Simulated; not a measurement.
# Charge state +1 of Ru_Al in AlN (F-43m)

How does the lattice of AlN (F-43m) respond to Ru_Al at charge +1, and which states lie at the filling edge? The model is a cell of 54 host atoms with 1 Al taken out and 1 Ru put in.

Main program and level: unnamed code; plane-wave PAW DFT, r2SCAN; relaxation and single points of a defect supercell at fixed charge in a uniform background.

## Step 1: Set-up

The cell holds 54 atoms: 26 Al, 27 N and 1 Ru. Its edges and angles: a = 9.269 Å, b = 9.269 Å, c = 9.269 Å, α = 60.0°, β = 60.0°, γ = 60.0°. It derives from AlN (space group F-43m). Nearest the centre at fractional (0.333, 0.667, 0.667): Ru35 at 0.00 Å, N34 at 1.89 Å, N30 at 1.89 Å, N18 at 1.89 Å, N36 at 1.89 Å, Al23 at 3.09 Å, Al31 at 3.09 Å, Al5 at 3.09 Å. The cell carries charge +1.

Structure file:

```xyz
54
Lattice="0.0000 6.5542 6.5542 6.5542 0.0000 6.5542 6.5542 6.5542 0.0000" Properties=species:S:1:pos:R:3 pbc="T T T"
Al    0.0000    0.0000    0.0000
N     1.0924    1.0924    1.0924
Al    2.1847    2.1847    0.0000
N     3.2771    3.2771    1.0924
Al    4.3695    4.3695    0.0000
N     5.4618    5.4618    1.0924
Al    2.1847    0.0000    2.1847
N     3.2771    1.0924    3.2771
Al    4.3695    2.1847    2.1847
N     5.4618    3.2771    3.2771
Al    6.5542    4.3695    2.1847
N     7.6466    5.4618    3.2771
Al    4.3695    0.0000    4.3695
N     5.4618    1.0924    5.4618
Al    6.5542    2.1847    4.3695
N     7.6466    3.2771    5.4618
Al    8.7389    4.3695    4.3695
N     9.8313    5.4618    5.4618
Al    0.0000    2.1847    2.1847
N     1.0924    3.2771    3.2771
Al    2.1847    4.3695    2.1847
N     3.2771    5.4618    3.2771
Al    4.3695    6.5542    2.1847
N     5.4618    7.6466    3.2771
Al    2.1847    2.1847    4.3695
N     3.2771    3.2771    5.4618
Al    4.3695    4.3695    4.3695
N     5.4618    5.4618    5.4618
Al    6.5542    6.5542    4.3695
N     7.6466    7.6466    5.4618
Al    4.3695    2.1847    6.5542
N     5.4618    3.2771    7.6466
Al    6.5542    4.3695    6.5542
N     7.6466    5.4618    7.6466
Ru    8.7389    6.5542    6.5542
N     9.8313    7.6466    7.6466
Al    0.0000    4.3695    4.3695
N     1.0924    5.4618    5.4618
Al    2.1847    6.5542    4.3695
N     3.2771    7.6466    5.4618
Al    4.3695    8.7389    4.3695
N     5.4618    9.8313    5.4618
Al    2.1847    4.3695    6.5542
N     3.2771    5.4618    7.6466
Al    4.3695    6.5542    6.5542
N     5.4618    7.6466    7.6466
Al    6.5542    8.7389    6.5542
N     7.6466    9.8313    7.6466
Al    4.3695    4.3695    8.7389
N     5.4618    5.4618    9.8313
Al    6.5542    6.5542    8.7389
N     7.6466    7.6466    9.8313
Al    8.7389    8.7389    8.7389
N     9.8313    9.8313    9.8313
```

Known beforehand: the electronic dielectric constant, 4.64, and the static one, 8.51, computed on the host (DFPT, PBEsol, on the r2SCAN cell), and a cell off the functional's own equilibrium shifts the ionic part.

The cell's shortest repeat is 9.3 Å.

The total moment is held at 4 μB.

## Step 2: Relaxing the atoms, r2SCAN

Each atom starts 0.05 Å or so off its site in a random direction: a symmetric start keeps its symmetry, and would miss off-centre moves and Jahn–Teller distortions. Forces are taken at one point at (¼, ¼, ¼). The cell holds 1 electron fewer than the neutral one, with a uniform background that keeps it neutral on the whole. The moment is locked at 4 μB to get this spin state; other moments, where tried, are runs of their own.

Contents of qp1_M4.relax/input.yaml:

```yaml
crystal:
  lattice:
    - [0.0, 6.55418986, 6.55418986]
    - [6.55418986, 0.0, 6.55418986]
    - [6.55418986, 6.55418986, 0.0]
  atoms:
    - { symbol: Al, position: [0.0, 0.0, 0.0] }
    - { symbol: "N", position: [0.08333333, 0.08333333, 0.08333333] }
    - { symbol: Al, position: [0.0, 0.0, 0.33333333] }
    - { symbol: "N", position: [0.08333333, 0.08333333, 0.41666667] }
    - { symbol: Al, position: [0.0, 0.0, 0.66666667] }
    - { symbol: "N", position: [0.08333333, 0.08333333, 0.75] }
    - { symbol: Al, position: [0.0, 0.33333333, 0.0] }
    - { symbol: "N", position: [0.08333333, 0.41666667, 0.08333333] }
    - { symbol: Al, position: [0.0, 0.33333333, 0.33333333] }
    - { symbol: "N", position: [0.08333333, 0.41666667, 0.41666667] }
    - { symbol: Al, position: [0.0, 0.33333333, 0.66666667] }
    - { symbol: "N", position: [0.08333333, 0.41666667, 0.75] }
    - { symbol: Al, position: [0.0, 0.66666667, 0.0] }
    - { symbol: "N", position: [0.08333333, 0.75, 0.08333333] }
    - { symbol: Al, position: [0.0, 0.66666667, 0.33333333] }
    - { symbol: "N", position: [0.08333333, 0.75, 0.41666667] }
    - { symbol: Al, position: [0.0, 0.66666667, 0.66666667] }
    - { symbol: "N", position: [0.08333333, 0.75, 0.75] }
    - { symbol: Al, position: [0.33333333, 0.0, 0.0] }
    - { symbol: "N", position: [0.41666667, 0.08333333, 0.08333333] }
    - { symbol: Al, position: [0.33333333, 0.0, 0.33333333] }
    - { symbol: "N", position: [0.41666667, 0.08333333, 0.41666667] }
    - { symbol: Al, position: [0.33333333, 0.0, 0.66666667] }
    - { symbol: "N", position: [0.41666667, 0.08333333, 0.75] }
    - { symbol: Al, position: [0.33333333, 0.33333333, 0.0] }
    - { symbol: "N", position: [0.41666667, 0.41666667, 0.08333333] }
    - { symbol: Al, position: [0.33333333, 0.33333333, 0.33333333] }
    - { symbol: "N", position: [0.41666667, 0.41666667, 0.41666667] }
    - { symbol: Al, position: [0.33333333, 0.33333333, 0.66666667] }
    - { symbol: "N", position: [0.41666667, 0.41666667, 0.75] }
    - { symbol: Al, position: [0.33333333, 0.66666667, 0.0] }
    - { symbol: "N", position: [0.41666667, 0.75, 0.08333333] }
    - { symbol: Al, position: [0.33333333, 0.66666667, 0.33333333] }
    - { symbol: "N", position: [0.41666667, 0.75, 0.41666667] }
    - { symbol: Ru, position: [0.33333333, 0.66666667, 0.66666667], spin: 4.0 }
    - { symbol: "N", position: [0.41666667, 0.75, 0.75] }
    - { symbol: Al, position: [0.66666667, 0.0, 0.0] }
    - { symbol: "N", position: [0.75, 0.08333333, 0.08333333] }
    - { symbol: Al, position: [0.66666667, 0.0, 0.33333333] }
    - { symbol: "N", position: [0.75, 0.08333333, 0.41666667] }
    - { symbol: Al, position: [0.66666667, 0.0, 0.66666667] }
    - { symbol: "N", position: [0.75, 0.08333333, 0.75] }
    - { symbol: Al, position: [0.66666667, 0.33333333, 0.0] }
    - { symbol: "N", position: [0.75, 0.41666667, 0.08333333] }
    - { symbol: Al, position: [0.66666667, 0.33333333, 0.33333333] }
    - { symbol: "N", position: [0.75, 0.41666667, 0.41666667] }
    - { symbol: Al, position: [0.66666667, 0.33333333, 0.66666667] }
    - { symbol: "N", position: [0.75, 0.41666667, 0.75] }
    - { symbol: Al, position: [0.66666667, 0.66666667, 0.0] }
    - { symbol: "N", position: [0.75, 0.75, 0.08333333] }
    - { symbol: Al, position: [0.66666667, 0.66666667, 0.33333333] }
    - { symbol: "N", position: [0.75, 0.75, 0.41666667] }
    - { symbol: Al, position: [0.66666667, 0.66666667, 0.66666667] }
    - { symbol: "N", position: [0.75, 0.75, 0.75] }
  host:
    repeats: [3, 3, 3]
    atoms:
      - { symbol: Al, position: [0.0, 0.0, 0.0] }
      - { symbol: "N", position: [0.25, 0.25, 0.25] }
total_charge: 1
basis:
  ecutwfc: 500
  xc_grid: 2
hamiltonian:
  xc: r2scan
  pseudopotentials: { kind: paw, paw: { folder: soft_1 } }
kpoints:
  mp_grid: { grid: [1, 1, 1], shift: [0.25, 0.25, 0.25] }
magnetization:
  spin_polarized: true
  initial_magnetization: 4
  spin_locking: { lock_magnetization: hard }
scf:
  occupations: { method: fixed }
  max_iter: 100
output:
  forces: true
  charged_corrections:
    epsilon: 4.64
    static_epsilon: 8.51
    defect_position: [0.333333, 0.666667, 0.666667]
relax:
  f_tol: 0.02
  max_steps: 80
  random_displacement: { amplitude: 0.05, seed: 7767 }
checkpoint:
  write: "../qp1_M4.relax.run"
  compress: false
  write_wavefunctions: true
  write_every: 100000
```

The run is started by

```console
$ dft run input.yaml --threads 4 --pin off --max-ram 7536MiB --backend cpu --events-out ev --progress --plain --runs-dir out
```

Numbers of over 12 decimals in the logs are rounded to 6 here.

Output:

```text
[... repeated set-up lines and file paths are left out, and long positions are rounded to six places ...]
Warning: This run holds its total moment fixed (magnetization.spin_locking.lock_magnetization: hard) and mixes its density by anderson or broyden (scf.mixing.algorithm, typed or taken by auto). [...]
Engine: dft, aarch64-unknown-linux-gnu
Pseudopotentials: kind: paw
Pseudopotential: Al, paw, valence charge 3, recommended cutoff 500 eV (meta_gga), soft_1/Al.paw
Pseudopotential: N, paw, valence charge 5, recommended cutoff 500 eV (meta_gga), soft_1/N.paw
Pseudopotential: Ru, paw, valence charge 16, recommended cutoff 500 eV (meta_gga), soft_1/Ru.paw
Functional definition: r2SCAN
  parameter k0 = 0.174
  parameter k1 = 0.065
  parameter a1 = 4.9479
  exchange = r2scan_x(k0 = k0, k1 = k1, a1 = a1)
  correlation = r2scan_c
Crystal: 54 atoms, lattice volume = 563.102 Å³
Basis set: ecut = 500 eV, 14331 PW (Γ), exchange–correlation on 144×144×144 points (8 copies of the dense FFT grid, shifted against one another)
Bands: 170, of which v1, the nominal top of the filled ones, is band 114 counted from 1 (113 counted from 0)
Symmetry: 1 space group operations
k-points: 1
Non-local potential: Al, projectors of the file, l = 0: 2, l = 1: 2, l = 2: 1
Non-local potential: N, projectors of the file, l = 0: 2, l = 1: 2, l = 2: 1
Non-local potential: Ru, projectors of the file, l = 0: 3, l = 1: 2, l = 2: 2, l = 3: 1
PAW form: soft (Blöchl's): semilocal exchange-correlation on the pseudo side does not see the compensation charge
PAW frozen core: Al, regenerated for the run's functional (the file was generated under x = pbe(κ = 0.804, μ = 0.219515), c = pbe(β = 0.066725))
PAW frozen core: N, regenerated for the run's functional (the file was generated under x = pbe(κ = 0.804, μ = 0.219515), c = pbe(β = 0.066725))
PAW frozen core: Ru, regenerated for the run's functional (the file was generated under x = pbe(κ = 0.804, μ = 0.219515), c = pbe(β = 0.066725))
PAW one-centre angular grid: Al, 302 points (default); XC on 160 Gauss nodes
PAW one-centre angular grid: N, 302 points (default); XC on 160 Gauss nodes
PAW one-centre angular grid: Ru, 590 points (default); XC on 160 Gauss nodes
Initial density: superposition of atomic densities (chi_scale 0.1, normalization cell, long waves kept (reshape's long-wave potential 0.03 eV rms))
Starting moments: Σ|m| = 4 μB on 1 of 54 sites
Initial wavefunctions: pseudopotential atomic-orbital guess
Functional: x = r2scan, c = r2scan; τ floored in thin density (d = 2e-4 eV/Å³)
SCF iter   1: F=—  HF=-30448.169520 eV  |F-HF|=—  |Δ(HF+E_count)|=         —  Δρ=7.67e-2 (↑7.67e-2 ↓7.16e-2)  dr2=1.49e2  dr2_τ=4.03e0  dr2_m=1.49e0  M=4.000 μB ∫|m|=4.075 μB  β_m=1.20  ethr=3.10e-3  ⟨swp⟩=5.0  Hψ=1085  notcnv=0  defer=104
preconditioner: auto → Resta (q_TF=auto, 2.347 Å⁻¹)  ε∞=3.4  [insulator: Δε(μ)=0.086 eV  Ē_g=15.074 eV  n_scr=112 (ndim 8)  ℏωp=23.2 eV  f_vac=0.000  ε∞_Penn≈3.4]
spin=Collinear: Resta preconditioning applied to the charge; magnetization (m = ρ↑ − ρ↓) channel mixes plain (no charge-response kernel on spin).
SCF iter   2: F=—  HF=-30419.231429 eV  |F-HF|=—  |Δ(HF+E_count)|=    2.89e1  Δρ=3.67e-2 (↑3.67e-2 ↓3.57e-2)  dr2=3.69e1  dr2_τ=3.96e-1  dr2_m=4.38e-2  M=4.000 μB ∫|m|=4.118 μB  β_m=1.20  ethr=3.10e-3  ⟨swp⟩=3.0  Hψ=598  notcnv=0  defer=108  κ⁻¹=1.0e0(r=1)
SCF iter   3: F=—  HF=-30414.948924 eV  |F-HF|=—  |Δ(HF+E_count)|=    4.28e0  Δρ=2.00e-2 (↑1.83e-2 ↓2.00e-2)  dr2=5.86e0  dr2_τ=5.63e-2  dr2_m=5.85e-2  M=4.000 μB ∫|m|=4.127 μB  β_m=1.20  ethr=3.10e-3  ⟨swp⟩=2.0  Hψ=520  notcnv=0  defer=108  κ⁻¹=6.8e-2(r=2)
SCF iter   4: F=—  HF=-30415.284296 eV  |F-HF|=—  |Δ(HF+E_count)|=   3.35e-1  Δρ=1.24e-2 (↑1.24e-2 ↓1.24e-2)  dr2=1.90e0  dr2_τ=3.19e-2  dr2_m=1.48e-2  M=4.000 μB ∫|m|=4.110 μB  β_m=1.20  ethr=2.57e-3  ⟨swp⟩=2.0  Hψ=364  notcnv=0  defer=108  κ⁻¹=2.1e-2(r=3)
SCF iter   5: F=—  HF=-30415.532596 eV  |F-HF|=—  |Δ(HF+E_count)|=   2.48e-1  Δρ=6.89e-3 (↑6.89e-3 ↓6.78e-3)  dr2=5.50e-1  dr2_τ=8.79e-3  dr2_m=4.00e-4  M=4.000 μB ∫|m|=4.100 μB  β_m=1.20  ethr=8.34e-4  ⟨swp⟩=2.0  Hψ=244  notcnv=0  defer=108  κ⁻¹=3.1e-3(r=4)
SCF iter   6: F=—  HF=-30415.585092 eV  |F-HF|=—  |Δ(HF+E_count)|=   5.25e-2  Δρ=1.78e-3 (↑1.49e-3 ↓1.78e-3)  dr2=3.92e-2  dr2_τ=1.31e-3  dr2_m=1.23e-3  M=4.000 μB ∫|m|=4.090 μB  β_m=1.20  ethr=2.41e-4  ⟨swp⟩=2.0  Hψ=244  notcnv=0  defer=108  κ⁻¹=7.9e-4(r=5)
SCF iter   7: F=—  HF=-30415.594012 eV  |F-HF|=—  |Δ(HF+E_count)|=   8.92e-3  Δρ=7.54e-4 (↑7.52e-4 ↓7.54e-4)  dr2=6.35e-3  dr2_τ=1.38e-4  dr2_m=3.42e-5  M=4.000 μB ∫|m|=4.090 μB  β_m=1.20  ethr=1.72e-5  ⟨swp⟩=2.0  Hψ=434  notcnv=0  defer=108  κ⁻¹=5.3e-5(r=6)
SCF iter   8: F=—  HF=-30415.594838 eV  |F-HF|=—  |Δ(HF+E_count)|=   8.26e-4  Δρ=4.39e-4 (↑4.31e-4 ↓4.39e-4)  dr2=2.10e-3  dr2_τ=3.91e-5  dr2_m=9.78e-6  M=4.000 μB ∫|m|=4.090 μB  β_m=1.20  ethr=2.78e-6  ⟨swp⟩=2.0  Hψ=453  notcnv=0  defer=108  κ⁻¹=1.1e-5(r=7)
SCF iter   9: F=—  HF=-30415.595462 eV  |F-HF|=—  |Δ(HF+E_count)|=   6.24e-4  Δρ=1.39e-4 (↑1.20e-4 ↓1.39e-4)  dr2=2.63e-4  dr2_τ=3.88e-6  dr2_m=5.35e-6  M=4.000 μB ∫|m|=4.090 μB  β_m=1.20  ethr=9.21e-7  ⟨swp⟩=2.0  Hψ=469  notcnv=0  defer=108  κ⁻¹=1.9e-6(r=8)
[...]
relax step   7: F+E_penalty+E_count = -30417.94431616 eV  Δ(F+E_penalty+E_count) = -1.243e-3 eV  max|allowed force component| = 3.288e-2 eV/Å  Δτ_max = 0.0082 Å  (7 SCF iters, dr2 threshold 5.60e-7 eV, accepted)
[...]
relax step   8: F+E_penalty+E_count = -30417.94449173 eV  Δ(F+E_penalty+E_count) = -1.756e-4 eV  max|allowed force component| = 1.899e-2 eV/Å  Δτ_max = 0.0038 Å  (7 SCF iters, accepted)
NSCF: frozen V_eff on 1 k-points
the band table was solved once a step of the walk had ended and its energy, with any forces and stress, was formed, with the checks that follow a solve (1918 applications of the Hamiltonian). They found nothing against the state; [...]
iter 1 solved again at ethr=2.60e-11 eV; its pass at ethr=3.10e-3 eV (dr2=5.93e-8 eV) is discarded
SCF iter   1: F=—  HF=-30417.944492 eV  |F-HF|=—  |Δ(HF+E_count)|=         —  Δρ=2.45e-6 (↑1.95e-6 ↓2.45e-6)  dr2=5.93e-8  dr2_τ=8.77e-10  dr2_m=1.13e-9  M=4.000 μB ∫|m|=4.115 μB  β_m=1.20  ethr=2.60e-11  ⟨swp⟩=1.0  Hψ=948  notcnv=0
SCF iter   2: F=-30417.944492 eV  HF=-30417.944492 eV  |F-HF|=1.52e-8  |Δ(HF+E_count)|=   2.19e-8  Δρ=1.57e-6 (↑1.20e-6 ↓1.57e-6)  dr2=2.55e-8  dr2_τ=3.98e-10  dr2_m=7.07e-10  M=4.000 μB ∫|m|=4.115 μB  ethr=2.60e-11  ⟨swp⟩=3.0  Hψ=763  notcnv=0
SCF 9 converged in 2 iterations: F = -30417.944492 eV  dr2 = 2.55e-8
NSCF: frozen V_eff on 1 k-points
the band table was solved once a step of the walk had ended and its energy, with any forces and stress, was formed, with the checks that follow a solve (1317 applications of the Hamiltonian). They found nothing against the state; [...]
SCF converged after 2 iterations
Stability not checked: this state was not tested for a lower state beside it, because the mixer in use, unlike msr1, does not test its closes by its own steps (another_mixer; see scf.mixing.algorithm and scf.lower_state_search)
Magnetization: 4.0000 μB (116.0000 up, 112.0000 down)
Absolute magnetization: 4.1172 μB (∫|ρ↑−ρ↓|, with the PAW one-centre terms)
Spin contamination: 0.0240 ħ² per cell (⟨S²⟩ above its minimum at these occupations)
Per-site moments (μB) at R_I (Å): [(0.00011593, 0.778634), (-0.000208645, 0.777715), (0.000198159, 0.777715), [... 51 left out ...]
Free energy (F): -30417.944492 eV
Harris-Foulkes:  -30417.944492 eV  (|F-HF|=1.52e-8)
Internal energy: -30417.944492 eV  (E = F + TS)
E sigma→0 (E₀):  -30417.944492 eV
Fermi energy:    8.819176 (↑ 8.819176, ↓ 7.040988) eV
--- Per-component energies (eV) ---
  E_band       = 49.576901
  E_kinetic    = 4684.363667
  E_local      = -8484.954899  (includes V_loc(G=0)·N_el)
  E_nonlocal   = 1580.911115
  E_hartree    = 3205.968112
  E_xc         = -2715.382253
  E_vxc        = -3371.827385  (∫ρ·V_xc dr)
  E_paw        = -19379.550696  (= ΣΔE_a)
  E_vpaw       = -955.410736  (= ΣTr[D̂ρ^β])
  E_aug_tail   = 0.000441  (compensation charges beyond the density's cutoff)
  E_vtau       = 184.558079  (kinetic-family band-sum trace: ∫τ·v_τ [+ j·A + Jᵃ·Aᵃ] dr)
  E_ewald      = -9306.627966
  E_core_change = -2.672012  (= ΣΔE_core)
  E_smearing   = -0.000000  (= −TS)
  E_closure    = 0.000000  (closes the sum)
  E_deformation_potential = 17.497301  (in the stress; not in F)
  Σ components = -30417.944492   (vs F -30417.944492, Δ=0.00e0)
--- Forces (eV/Å), atoms counted from 1 ---
  atom   1  Al    -0.00056879    -0.00159506    -0.00078274
  atom   2  N      0.00106697    -0.00058534     0.00071692
  [... 2 atoms left out ...]
  atom   5  Al     0.00137098    -0.00161325    -0.00048176
  [... 7 atoms left out ...]
  atom  13  Al     0.00012873    -0.00053298     0.00006686
  [... 4 atoms left out ...]
  atom  18  N      0.00630479     0.00385201     0.00311294
  [... 4 atoms left out ...]
  atom  23  Al    -0.00064124     0.00056131     0.00228831
  [... 6 atoms left out ...]
  atom  30  N      0.00678973    -0.00500259     0.00443369
  atom  31  Al    -0.00376412     0.00076524     0.00061597
  [... 2 atoms left out ...]
  atom  34  N     -0.00101274    -0.00177068     0.00899215
  atom  35  Ru    -0.01861755     0.01309715    -0.01907693
  atom  36  N      0.00374509    -0.00202144     0.00187972
  [... 16 atoms left out ...]
  atom  53  Al    -0.00126698    -0.00101479    -0.00283769
  [... 1 atom left out ...]
  max |Σ_I F_I| component: 1.40e-2 eV/Å
--- Charged-cell corrections in eV (Makov–Payne, q = +1.000 e, ε = 8.510) ---
  F (periodic)     = -30417.944492  (uncorrected; the corrections below are reported, never added to it)
  E_corr1          = +0.295917  (monopole, q²α_M/2εL)
  F Makov-Payne    = -30417.648575  (F + E_corr1; no measured alignment; for a localised charge, not one spread in a band: unchecked)
  no potential alignment in this run, which stands beside a crystal: run the host's input off dft write-host-input, and read the two finished runs by dft place-levels (neither reads a slab, a wire or a sheet, whose cell leaves a vacuum)
--- Band table (eV) ---
  k-point 0 ↑: bands = ["-68.8095", "-38.1696", "-38.0999", "-38.0267", [... 162 left out ...] "18.3806", "18.3954", "18.7778", "19.2233"]
  k-point 0 ↓: bands = ["-66.3355", "-35.7258", "-35.6186", "-35.0827", [... 162 left out ...] "18.4670", "18.4680", "18.8875", "19.3005"]
--- Relaxed structure (8 steps of the walk, 7 accepted, 0 SCFs on fresh bases) ---
  F+E_penalty+E_count = -30417.94449173 eV   max|allowed force component| = 1.899e-2 eV/Å
  atoms:
    - { symbol: Al, position: [-0.000543, 0.000670, 0.000411] }
    - { symbol: N, position: [0.083385, 0.083728, 0.083595] }
    [... 2 atoms left out ...]
    - { symbol: Al, position: [-0.002250, 0.008282, 0.663393] }
    [... 7 atoms left out ...]
    - { symbol: Al, position: [-0.002372, 0.665316, 0.005615] }
    [... 4 atoms left out ...]
    - { symbol: N, position: [0.070294, 0.757811, 0.749392] }
    [... 4 atoms left out ...]
    - { symbol: Al, position: [0.332481, 0.002488, 0.666728] }
    [... 6 atoms left out ...]
    - { symbol: N, position: [0.423528, 0.400293, 0.757476] }
    - { symbol: Al, position: [0.332748, 0.664375, 0.005612] }
    [... 2 atoms left out ...]
    - { symbol: N, position: [0.415189, 0.757579, 0.404672] }
    - { symbol: Ru, position: [0.329038, 0.668787, 0.663250] }
    - { symbol: N, position: [0.422230, 0.752035, 0.756505] }
    [... 16 atoms left out ...]
    - { symbol: Al, position: [0.671372, 0.664362, 0.666985] }
    [... 1 atom left out ...]
```

Wall time 2.7 min (4 threads of Arm Neoverse V1, shared host); peak memory 1.9 GiB; 11 min of CPU time.

Step by step:

```
step  energy less that of the first step (eV)  largest force component (eV/Å)
   1                                   0.0000                          2.5503
   2                                  -1.8923                          0.9548
   3                                  -2.2820                          0.9453
   4                                  -2.3260                          0.6757
   5                                  -2.3099                          0.3046
   6                                  -2.3475                          0.0946
   7                                  -2.3487                          0.0329
   8                                  -2.3489                          0.0190
```

Relaxation step 5 was tried and not accepted.

The atoms that moved most (Å, from the sites as typed, ahead of the random displacement, the mean shift of all atoms taken out):

```
atom      dx      dy      dz  length
 N30  -0.063   0.093  -0.061   0.128
 N36   0.052   0.078   0.051   0.107
 N18   0.043  -0.090  -0.033   0.105
 N34  -0.033  -0.089   0.041   0.104
Al33  -0.031  -0.039  -0.039   0.063
Al17  -0.038  -0.039  -0.030   0.062
 Al5   0.029  -0.037   0.041   0.062
Al21   0.041  -0.037   0.028   0.062
```

The largest force component ends at 0.0190 eV/Å, within the tolerance of 0.02 eV/Å. The energy fell by 2.35 eV, counted from the randomly displaced start.

Neighbours of Ru35 at the end:

```
atom  distance (Å)
 N34         1.957
 N18         1.958
 N30         2.033
 N36         2.042
Al17         3.093
Al33         3.094
Al29         3.101
Al21         3.109
 Al5         3.109
Al13         3.123
Al51         3.124
Al23         3.125
Al25         3.159
Al47         3.160
```

(Part 1 of 2 ends here.)

[Logs are printed without paths, hosts, clocks, repeated set-up lines and the standing remarks that a program may print on its own settings, such as how far it seeks lower states.]

[Hosts, paths, dates, database ids (printed as entryN), source tags and the programs' standing remarks are cut or masked in the printed files.]

[A defect's name tells the site on which it was built; relaxed atoms can leave that site.]

[For some hosts the program warned that the k-mesh of the response run may be too coarse for force constants and the static dielectric constant; such warnings are not shown here.]
